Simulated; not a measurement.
# The gap of CaSnO3 (R-3): a ladder of methods and an error budget

Wanted: the gap of CaSnO3 (R-3) by functionals, hybrids and G0W0, carried to the basis limit, with what remains uncertain.

Method: density functionals, hybrids, G0W0, plane waves, PAW.

### Step 1. The starting structure

The structure is trigonal, space group R-3 (No. 148). The conventional cell has a = 5.487 Å, b = 5.487 Å, c = 15.287 Å, α = 90.00°, β = 90.00°, γ = 120.00°. Ca has 6 O at 2.29 to 2.57 Å nearest. Nearest to Sn lie 6 O at 2.01 to 2.06 Å. O has 2 Sn at 2.01 to 2.06 Å and 2 Ca at 2.29 to 2.57 Å nearest. Farther neighbours and most contacts between anions are not listed.

The cell and positions come from the Crystallography Open Database and are kept as given unless a step says otherwise. The default PAW set here is soft_2. Its files were made with PBE.

### Step 2. LDA bands

The cheap functional maps the bands first; the places of the edges decide which points the dearer methods must see.

This step: DFT, LDA, plane waves, PAW.

input.yaml reads:

```yaml
crystal:
  lattice:
    - [2.7435189152, 1.5839713842, 5.0955018022]
    - [-2.7435189152, 1.5839713842, 5.0955018022]
    - [0.0, -3.1679427685, 5.0955018022]
  atoms:
    - { symbol: Ca, position: [0.633, 0.633, 0.633] }
    - { symbol: Ca, position: [0.367, 0.367, 0.367] }
    - { symbol: Sn, position: [0.8447, 0.8447, 0.8447] }
    - { symbol: Sn, position: [0.1553, 0.1553, 0.1553] }
    - { symbol: O, position: [0.8, 0.04, 0.447] }
    - { symbol: O, position: [0.04, 0.447, 0.8] }
    - { symbol: O, position: [0.447, 0.8, 0.04] }
    - { symbol: O, position: [0.2, 0.96, 0.553] }
    - { symbol: O, position: [0.96, 0.553, 0.2] }
    - { symbol: O, position: [0.553, 0.2, 0.96] }
kpoints:
  mp_grid: { grid: [6, 6, 6] }
  band_path:
    path:
      - [[0.0, 0.0, 0.0], [-0.5, -0.5, -0.5], [-0.5, -0.23108797, -0.76891203]]
      - [[-0.23108797, 0.23108797, -0.5], [0.0, 0.0, -0.5], [0.0, 0.0, 0.0], [0.0, 0.36554398, -0.36554398]]
      - [[-0.36554398, 0.0, -0.63445602], [-0.5, 0.0, -0.5], [0.0, 0.0, 0.0]]
    npoints: 10
hamiltonian:
  xc: lda
scf:
  occupations: { method: fermi_dirac, width: 0.02 }
  n_extra_bands: 7
output:
  eigenvalues: true
  write_density: true
  write_potential: true
  elf: true
  volumetric_format: npy
```

On the command line:

```console
$ dft run input.yaml --threads 3 --pin off --max-ram 64512MiB --backend cuda --events-out ev --progress --plain --runs-dir out --devices 1 --max-vram 24GiB  # rebuilt from the run's record
```

Numbers of over 12 decimals in the logs are rounded to 6 here.

Log:

```text
scf.n_extra_bands = 7 over 42 filled bands (N_el = 84.0): the run solves 49 bands
GPUs: using 1 of 1 available (devices: 1).
Engine: dft, x86_64-unknown-linux-gnu
Pseudopotentials: kind: paw
Pseudopotential: Ca, paw, valence charge 10, recommended cutoff 420 eV (normal), Ca.paw
Pseudopotential: Sn, paw, valence charge 14, recommended cutoff 420 eV (normal), Sn.paw
Pseudopotential: O, paw, valence charge 6, recommended cutoff 420 eV (normal), O.paw
Functional definition: SPW92
  exchange = slater_x
  correlation = pw_c
device memory: the entry about to start is reckoned to put 5.1 GiB on a device that reports 66.7 GiB free (of which the cap on the GPU budget leaves the run 24.0 GiB)
GPU FFT provider: cuFFT
GPU libraries: cuBLAS 13.8.2, cuFFT 12.4.0, cuSOLVER 12.3.4
Crystal: 10 atoms, lattice volume = 132.860 Å³
Basis set: ecut = 420 eV, 2579 PW (Γ)
Bands: 49, of which v1, the nominal top of the filled ones, is band 42 counted from 1 (41 counted from 0)
Symmetry: 6 space group operations
Space group: R-3 (ITA 148), of the structure as read, at distance tolerance 5.1e-5 Å
k-points: 40 of 216
Non-local potential: Ca, projectors of the file, l = 0: 3, l = 1: 2, l = 2: 2
Non-local potential: Sn, projectors of the file, l = 0: 2, l = 1: 2, l = 2: 2, l = 3: 2
Non-local potential: O, projectors of the file, l = 0: 2, l = 1: 2, l = 2: 1
PAW form: soft (Blöchl's): semilocal exchange-correlation on the pseudo side does not see the compensation charge
PAW frozen core: Ca, regenerated for the run's functional, and the local potential with it (the file was generated under x = pbe(κ = 0.804, μ = 0.219515), c = pbe(β = 0.066725))
PAW frozen core: Sn, regenerated for the run's functional, and the local potential with it (the file was generated under x = pbe(κ = 0.804, μ = 0.219515), c = pbe(β = 0.066725))
PAW frozen core: O, regenerated for the run's functional, and the local potential with it (the file was generated under x = pbe(κ = 0.804, μ = 0.219515), c = pbe(β = 0.066725))
PAW one-centre angular grid: Ca, 110 points (default); XC on 64 Gauss nodes
PAW one-centre angular grid: Sn, 590 points (default); XC on 64 Gauss nodes
PAW one-centre angular grid: O, 110 points (default); XC on 64 Gauss nodes
Initial density: superposition of atomic densities (neutral atoms: chi_scale 0, normalization atom), corrected by the library's trained network
Initial wavefunctions: pseudopotential atomic-orbital guess
GPU buffer pool allocated for 91125 grid points (all kernels)
GPU transforms: local potential and band sums: pruned to the plane-wave sphere, on 45×45×45
Functional: x = slater, c = lda
SCF iter   1: F=—  HF=-18643.986835 eV  |F-HF|=—  |Δ(HF+E_count)|=         —  Δρ=1.64e-2  dr2=3.12e-1  ethr=1.77e-3  ⟨swp⟩=10.8  Hψ=9974  notcnv=0
preconditioner: auto → Resta (q_TF=auto, 2.528 Å⁻¹)  ε∞=3.8  [insulator: Δε(μ)=3.087 eV  Ē_g=17.227 eV  σ=0.020 eV  W_gap=1.00  n_scr=34 (ndim 8)  ℏωp=28.8 eV  f_vac=0.048  D(μ)=0.00/eV (n_scr^D=0)  ε∞_Penn≈3.8]
SCF iter   2: F=—  HF=-18643.903363 eV  |F-HF|=—  |Δ(HF+E_count)|=   8.35e-2  Δρ=4.85e-3  dr2=1.23e-2  ethr=3.71e-4  ⟨swp⟩=2.0  Hψ=3199  notcnv=0  defer=100
SCF iter   3: F=—  HF=-18643.899657 eV  |F-HF|=—  |Δ(HF+E_count)|=   3.71e-3  Δρ=2.07e-3  dr2=3.48e-3  ethr=1.47e-5  ⟨swp⟩=2.4  Hψ=3463  notcnv=0  defer=100
SCF iter   4: F=—  HF=-18643.898721 eV  |F-HF|=—  |Δ(HF+E_count)|=   9.36e-4  Δρ=7.59e-4  dr2=5.49e-4  ethr=4.14e-6  ⟨swp⟩=1.8  Hψ=1923  notcnv=0  defer=100
SCF iter   5: F=—  HF=-18643.898480 eV  |F-HF|=—  |Δ(HF+E_count)|=   2.41e-4  Δρ=1.22e-4  dr2=1.98e-5  ethr=6.54e-7  ⟨swp⟩=3.0  Hψ=3687  notcnv=0  defer=100
SCF iter   6: F=—  HF=-18643.898722 eV  |F-HF|=—  |Δ(HF+E_count)|=   2.42e-4  Δρ=1.50e-5  dr2=4.87e-7  ethr=2.36e-8  ⟨swp⟩=2.0  Hψ=3597  notcnv=0  defer=100
SCF iter   7: F=-18643.898722 eV  HF=-18643.898722 eV  |F-HF|=1.28e-9  |Δ(HF+E_count)|=   3.99e-8  Δρ=2.99e-6  dr2=1.53e-8  ethr=1.19e-10  ⟨swp⟩=10.2  Hψ=6423  notcnv=0
SCF 1 converged in 7 iterations: F = -18643.898722 eV  dr2 = 1.53e-8
[...]
device memory: the entry about to start is reckoned to put 7.1 GiB on a device that reports 66.5 GiB free (of which the cap on the GPU budget leaves the run 24.0 GiB)
NSCF: frozen V_eff on 73 k-points, pencils in batches of 32, up to order 216
SCF converged after 7 iterations
Free energy (F): -18643.898722 eV
Harris-Foulkes:  -18643.898722 eV  (|F-HF|=1.28e-9)
Internal energy: -18643.898722 eV  (E = F + TS)
E sigma→0 (E₀):  -18643.898722 eV
Fermi energy:    9.026204 eV
--- Per-component energies (eV) ---
  E_band       = -392.554414
  E_kinetic    = 1992.326753
  E_local      = -5371.672074  (includes V_loc(G=0)·N_el)
  E_nonlocal   = 384.641638
  E_hartree    = 2399.589664
  E_xc         = -1462.601938
  E_vxc        = -1097.519410  (∫ρ·V_xc dr)
  E_paw        = -10529.072969  (= ΣΔE_a)
  E_vpaw       = -1099.529883  (= ΣTr[D̂ρ^β])
  E_aug_tail   = 0.014891  (compensation charges beyond the density's cutoff)
  E_ewald      = -6059.122345
  E_core_change = 1.997657  (= ΣΔE_core)
  E_smearing   = -0.000000  (= −TS)
  E_closure    = 0.000000  (closes the sum)
  Σ components = -18643.898722   (vs F -18643.898722, Δ=0.00e0)
--- Band table (eV; the first three rows and the last of 40) ---
  k-point 0: bands = [... 38 lower, 6.9839, 7.0036, 7.0333, 7.0333, 10.6192, 13.8417, 14.0751, 14.0751, ... 3 higher]
  k-point 1: bands = [... 38 lower, 6.9316, 6.9994, 7.1097, 7.2013, 11.1452, 13.6897, 13.8770, 13.9555, ... 3 higher]
  k-point 2: bands = [... 38 lower, 6.9971, 7.0966, 7.1422, 7.2316, 12.1968, 13.5273, 13.7149, 13.8905, ... 3 higher]
  k-point 39: bands = [... 38 lower, 7.1450, 7.1450, 7.1511, 7.1511, 12.0187, 13.7406, 14.2604, 14.2604, ... 3 higher]
```

Wall time 3 s (1 × NVIDIA H100 80GB HBM3 (shared by 3 runs) with 3 threads of AMD EPYC 7R13 (Zen 3), shared host); peak memory 1 GiB.

In the SCF lines HF is the Harris–Foulkes energy and dr2 the Hartree energy of the density residual, in eV; the loop may stop once dr2 is under the threshold and the program's other checks hold. Hψ counts applications of the Hamiltonian.

Numbers from this step:

- filled bands: 42
- gap: 3.240 eV
- valence top at: k = (0.167, 0.333, -0.167)
- conduction bottom at: Γ
- least direct gap: 3.586 eV

The gap is indirect, with the least direct gap 0.35 eV higher.

Electronic bands along the path, in eV, zero at the top of the highest nominally filled band:

```
     point  band 39  band 40  band 41  band 42  band 43  band 44  band 45  band 46
         Γ    -0.40    -0.38    -0.35    -0.35     3.24     6.46     6.70     6.70
   halfway    -0.35    -0.35    -0.24    -0.24     3.90     6.37     6.75     6.75
         T    -0.23    -0.23    -0.23    -0.23     4.64     6.36     6.88     6.88
   halfway    -0.44    -0.30    -0.10    -0.08     5.00     6.32     6.61     6.76
        H2    -0.36    -0.30    -0.26    -0.12     5.62     5.91     6.26     6.51
jump to H0    -0.36    -0.30    -0.26    -0.12     5.62     5.91     6.26     6.51
   halfway    -0.39    -0.31    -0.15    -0.09     5.53     6.06     6.26     6.45
         L    -0.36    -0.25    -0.23    -0.21     5.52     6.03     6.47     6.49
   halfway    -0.41    -0.33    -0.25    -0.14     4.28     6.21     6.40     6.52
         Γ    -0.40    -0.38    -0.35    -0.35     3.24     6.46     6.70     6.70
   halfway    -0.35    -0.28    -0.19    -0.08     4.61     6.07     6.44     6.51
        S0    -0.37    -0.31    -0.28    -0.10     5.66     5.90     6.11     6.56
jump to S2    -0.37    -0.31    -0.28    -0.10     5.66     5.90     6.11     6.56
   halfway    -0.42    -0.40    -0.26    -0.17     5.60     5.76     6.19     6.62
         F    -0.48    -0.42    -0.26    -0.22     5.52     5.73     6.43     6.47
   halfway    -0.48    -0.41    -0.19    -0.04     4.37     6.05     6.51     6.73
         Γ    -0.40    -0.38    -0.35    -0.35     3.24     6.46     6.70     6.70
```

Valence density in the ac plane of the conventional cell at fractional y = 0.000, with atoms of Ca and Sn and O within 0.2 Å of it. It is the smooth field of the valence electrons, not physical close to the nuclei.

Values in e/Å³, 24 rows by 15 columns, each cell a mean:
```
 0  0  0  0  0  0  0  0  0  0  0  0  0  0  0
 0  0  0  1  3  3  1  0  0  0  0  0  0  0  0
 3  1  1  2  4  4  2  0  0  0  0  0  0  1  2
13  6  1  1  1  1  0  0  0  0  0  0  1  3 10
 4  2  1  0  0  0  0  0  0  1  2  1  1  1  3
 0  0  0  0  0  0  0  0  1  3  6  5  1  0  0
 0  0  0  0  0  0  0  0  0  1  2  2  1  0  0
 2  1  0  0  0  0  0  0  0  0  0  0  0  1  1
 6  4  1  0  0  0  0  0  0  0  0  0  0  2  5
 3  2  1  0  2  4  3  1  0  0  0  0  0  1  3
 0  0  0  0  2  5  5  2  0  0  0  0  0  0  0
 0  0  0  0  0  1  1  0  0  0  0  0  0  0  0
 0  0  0  0  0  0  0  0  1  2  1  0  0  0  0
 1  0  0  0  0  0  0  1  4  6  4  1  0  0  0
 5  3  1  0  0  0  0  0  1  2  2  1  0  2  4
 5  3  1  0  0  0  0  0  0  0  0  0  0  2  5
 1  0  0  0  0  0  0  0  0  0  0  0  0  0  1
 0  0  1  2  4  3  1  0  0  0  0  0  0  0  0
 1  0  1  3  5  4  1  0  0  0  0  0  0  0  0
 7  3  1  1  1  1  0  0  0  0  0  0  0  2  6
11  5  1  0  0  0  0  0  0  1  1  1  1  2  9
 1  1  0  0  0  0  0  0  1  4  5  3  1  1  1
 0  0  0  0  0  0  0  0  0  1  2  1  0  0  0
 0  0  0  0  0  0  0  0  0  0  0  0  0  0  0
```
Columns run along a (5.5 Å), rows up along c (15.3 Å), edges of the conventional cell, whose origin can differ from the input's. Atoms in or near the plane, at fractional coordinates: Ca at (0.00, 0.37), Ca at (0.00, 0.63), Sn at (0.00, 0.16), Sn at (0.00, 0.84), O at (0.32, 0.24), O at (0.39, 0.57), O at (0.68, 0.76), O at (0.61, 0.43).

ELF in the ac plane of the conventional cell at fractional y = 0.000, with atoms of Ca and Sn and O within 0.2 Å of it. It is the smooth field of the valence electrons, not physical close to the nuclei.

Ten even steps from '0' (0.01) to '9' (0.84), each cell a mean:
```
001466410000000
115899961000111
124888961001121
002367521111210
112100014787521
111100038978841
000000015899720
762000001343247
996146642000499
983498896200279
312797795100002
001467632111000
000001146887300
530000488689424
996000379995279
997100023431399
532465300000025
026989840000000
126978951000111
012576411111120
012110026886310
221100059989622
000000037998621
000000001343100
```
Columns run along a (5.5 Å), rows up along c (15.3 Å), edges of the conventional cell, whose origin can differ from the input's. Atoms in or near the plane, at fractional coordinates: Ca at (0.00, 0.37), Ca at (0.00, 0.63), Sn at (0.00, 0.16), Sn at (0.00, 0.84), O at (0.32, 0.24), O at (0.39, 0.57), O at (0.68, 0.76), O at (0.61, 0.43).

### Step 3. LDA+SOC

Spin-orbit coupling can split or shift the edges; a non-collinear run measures by how much.

This step: DFT, LDA with spin-orbit coupling, plane waves, PAW.

input.yaml, the sections that differ from step 2:

```yaml
kpoints:
  mp_grid: { grid: [6, 6, 6] }
  band_path:
    path:
      - [0.0, 0.0, 0.0]
      - [-0.5, -0.5, -0.5]
      - [-0.5, -0.23108797, -0.76891203]
      - [-0.23108797, 0.23108797, -0.5]
      - [0.0, 0.0, -0.5]
      - [0.0, 0.36554398, -0.36554398]
      - [-0.36554398, 0.0, -0.63445602]
      - [-0.5, 0.0, -0.5]
      - [0.1666666667, 0.3333333333, -0.1666666667]
    npoints: 1
scf:
  occupations: { method: fixed }
  n_extra_bands: 14
magnetization:
  noncollinear: true
  spin_orbit: true
output:
  eigenvalues: true
# crystal, hamiltonian: as in step 2
```

Log:

```text
[...]
GPUs: using 1 of 1 available (devices: 1).
[...]
non-collinear run that drives no moment, with spin-orbit: no starting moment large enough to seed its density (crystal.atoms[].spin), no starting occupations that ask for one, no magnetisation constraint and no magnetic field, so the semilocal B_xc is pinned to zero
[...]
GPU FFT provider: cuFFT
[...]
k-point 0: bands = [... 80 lower, 7.0321, 7.0321, 7.0388, 7.0388, 10.6213, 10.6213, 13.8405, 13.8405, ... 10 higher]
  k-point 1: bands = [... 80 lower, 7.1090, 7.1090, 7.2014, 7.2014, 11.1469, 11.1469, 13.6881, 13.6881, ... 10 higher]
  k-point 2: bands = [... 80 lower, 7.1414, 7.1414, 7.2314, 7.2314, 12.1983, 12.1983, 13.5259, 13.5259, ... 10 higher]
  k-point 39: bands = [... 80 lower, 7.1455, 7.1455, 7.1559, 7.1559, 12.0218, 12.0218, 13.7262, 13.7262, ... 10 higher]
[key lines of the parts left out:]
SCF converged after 9 iterations
Magnetization: |M| = 0.0000 μB,  M = (+0.0000, +0.0000, +0.0000) μB
Free energy (F): -18648.055798 eV
Fermi energy:    7.378246 eV
```

The job ended after 8.8 s (1 × NVIDIA H100 80GB HBM3 (shared by 3 runs) with 3 threads; peak memory 1.1 GiB).

This step gave:

* gap: 3.243 eV
* valence top at: k = (0.167, 0.333, -0.167)
* conduction bottom at: Γ
* least direct gap: 3.583 eV

The gap is that of LDA.

### Step 4. HSE06

The screened hybrid is the usual rung above semilocal functionals: a quarter of exact exchange, cut off beyond a few ångström.

This step: DFT, HSE06, plane waves, PAW.

Edit input.yaml of step 3 so:

```diff
@@ -17,3 +17,3 @@
 kpoints:
-  mp_grid: { grid: [6, 6, 6] }
+  mp_grid: { grid: [4, 4, 4] }
   band_path:
@@ -31,10 +31,11 @@
 hamiltonian:
-  xc: lda
+  xc: hse06
 scf:
   occupations: { method: fixed }
-  n_extra_bands: 14
-magnetization:
-  noncollinear: true
-  spin_orbit: true
+  n_extra_bands: 7
 output:
   eigenvalues: true
+  write_density: true
+  write_potential: true
+  elf: true
+  volumetric_format: npy
```

Log:

```text
[...]
GPUs: using 1 of 1 available (devices: 1).
[...]
davidson cushion auto → on  (no smearing: the cushion is to keep the highest requested band from converging to the state above it; pin scf.eigensolver.cushion to override)
[...]
GPU FFT provider: cuFFT
GPU libraries: cuBLAS 13.8.2, cuFFT 12.4.0, cuSOLVER 12.3.4
Crystal: 10 atoms, lattice volume = 132.860 Å³
Basis set: ecut = 420 eV, 2579 PW (Γ)
[...]
Fermi energy:    6.584071 eV
[...]
--- Band table (eV; the first three rows and the last of 14) ---
  k-point 0: bands = [... 38 lower, 6.2279, 6.2379, 6.2915, 6.2915, 11.6223, 15.1801, 15.4512, 15.4512, ... 3 higher]
  k-point 1: bands = [... 38 lower, 6.2380, 6.2739, 6.3731, 6.5108, 12.6948, 14.8961, 15.1313, 15.2706, ... 3 higher]
  k-point 2: bands = [... 38 lower, 6.3185, 6.3497, 6.3691, 6.3711, 14.1140, 14.7260, 15.1608, 15.2088, ... 3 higher]
  k-point 13: bands = [... 38 lower, 6.3972, 6.3972, 6.3981, 6.3981, 13.1335, 14.8588, 15.6715, 15.6715, ... 3 higher]
[key lines of the parts left out:]
Free energy (F): -19102.717603 eV
```

It took 30 s on 1 × NVIDIA H100 80GB HBM3 (shared by 3 runs) with 3 threads; peak memory 1.6 GiB; 64 s of CPU time.

This step gave:

* gap: 5.028 eV
* valence top at: k = (0.167, 0.333, -0.167)
* conduction bottom at: Γ
* least direct gap: 5.331 eV

The gap stands +1.79 eV against LDA.

### Step 5. G0W0, 4×4×4 mesh, 396 empty bands, screening to 120 eV, hard PAW files

G0W0 replaces the xc potential by the self-energy, built once from these orbitals. Only a window of levels is corrected, while the sums run over the empty bands that the input names. This step takes hard PAW files.

This step: G0W0 on LDA, plane waves, PAW.

input.yaml reads:

```yaml
crystal:
  lattice:
    - [2.7435189152, 1.5839713842, 5.0955018022]
    - [-2.7435189152, 1.5839713842, 5.0955018022]
    - [0.0, -3.1679427685, 5.0955018022]
  atoms:
    - { symbol: Ca, position: [0.633, 0.633, 0.633] }
    - { symbol: Ca, position: [0.367, 0.367, 0.367] }
    - { symbol: Sn, position: [0.8447, 0.8447, 0.8447] }
    - { symbol: Sn, position: [0.1553, 0.1553, 0.1553] }
    - { symbol: O, position: [0.8, 0.04, 0.447] }
    - { symbol: O, position: [0.04, 0.447, 0.8] }
    - { symbol: O, position: [0.447, 0.8, 0.04] }
    - { symbol: O, position: [0.2, 0.96, 0.553] }
    - { symbol: O, position: [0.96, 0.553, 0.2] }
    - { symbol: O, position: [0.553, 0.2, 0.96] }
kpoints:
  mp_grid: { grid: [4, 4, 4] }
hamiltonian:
  xc: lda
  pseudopotentials: { kind: paw, source: dft }
scf:
  occupations: { method: fixed }
gw:
  n_empty_bands: 396
  ecut_chi: 120
  qp_bands: [v2, c2]
  qp_kpoints: band_edges
  screening: { model: contour_deformation }
```

Log:

```text
GPUs: using 1 of 1 available (devices: 1).
[...]
GPU FFT provider: cuFFT
GPU libraries: cuBLAS 13.8.2, cuFFT 12.4.0, cuSOLVER 12.3.4
Crystal: 10 atoms, lattice volume = 132.860 Å³
Basis set: ecut = 930 eV, 8575 PW (Γ)
Bands: 60, of which v1, the nominal top of the filled ones, is band 50 counted from 1 (49 counted from 0)
Symmetry: 6 space group operations
[...]
k-points: 14 of 64
[...]
1    52     14.4660    -7.4388    -4.8421   -14.1284  0.8206    16.3557    16.3135  root
[...]
13    49      8.0241   -26.3061     4.4724   -21.1231  0.7617     7.3069     7.3134  root
    13    50      8.0241   -26.3061     4.4724   -21.1231  0.7617     7.3069     7.3134  root
    13    51     12.8956   -13.6684    -3.7433   -18.8404  0.8136    14.3410    14.3242  root
    13    52     14.6157   -10.6665    -3.9215   -15.8763  0.8149    15.9210    15.9039  root
[key lines of the parts left out:]
SCF converged after 9 iterations
Free energy (F): -26045.913703 eV
Fermi energy:    8.224944 eV
```

Elapsed: 53 s, on 1 × NVIDIA H100 80GB HBM3 (shared by 3 runs) with 3 threads; peak memory 2.6 GiB; 93 s of CPU time.

This step gave:

* bands summed: 446
* RPA ε∞ on this mesh (eigenvalues): 3.413, 3.802, 3.802
* plane waves in the screening matrix: 399
* G0W0 gap on the mesh: 5.094 eV
* k of the valence top: 0, 0.25, 0.25
* k of the conduction bottom: 0, 0, 0
* starting gap on the mesh: 3.271 eV
* least direct G0W0 gap on the computed points: 5.410 eV

The gap on the mesh goes from 3.27 eV to 5.09 eV, a correction of +1.82 eV. Between the two edge states, bare exchange in place of the xc potential would open the gap by 9.77 eV, and correlation takes back 7.96 eV. The start differs from the 3.24 eV found before because this mesh misses an edge (the files differ too).

(Continued in part 2 of 2.)

[Paths, hosts, dates, memory and timing lines, banners, echoed tables and standing remarks are left out of the program output.]

[Logs are printed without paths, hosts, clocks, repeated set-up lines and the standing remarks that a program may print on its own settings, such as how far it seeks lower states.]

[Runs of the session that timed out or met a known fault of the program may be left out.]

[Cells called generated may have been cut or substituted from an entry of the Crystallography Open Database or the Materials Project.]

[Hosts, paths, dates, database ids (printed as entryN), source tags and the programs' standing remarks are cut or masked in the printed files.]
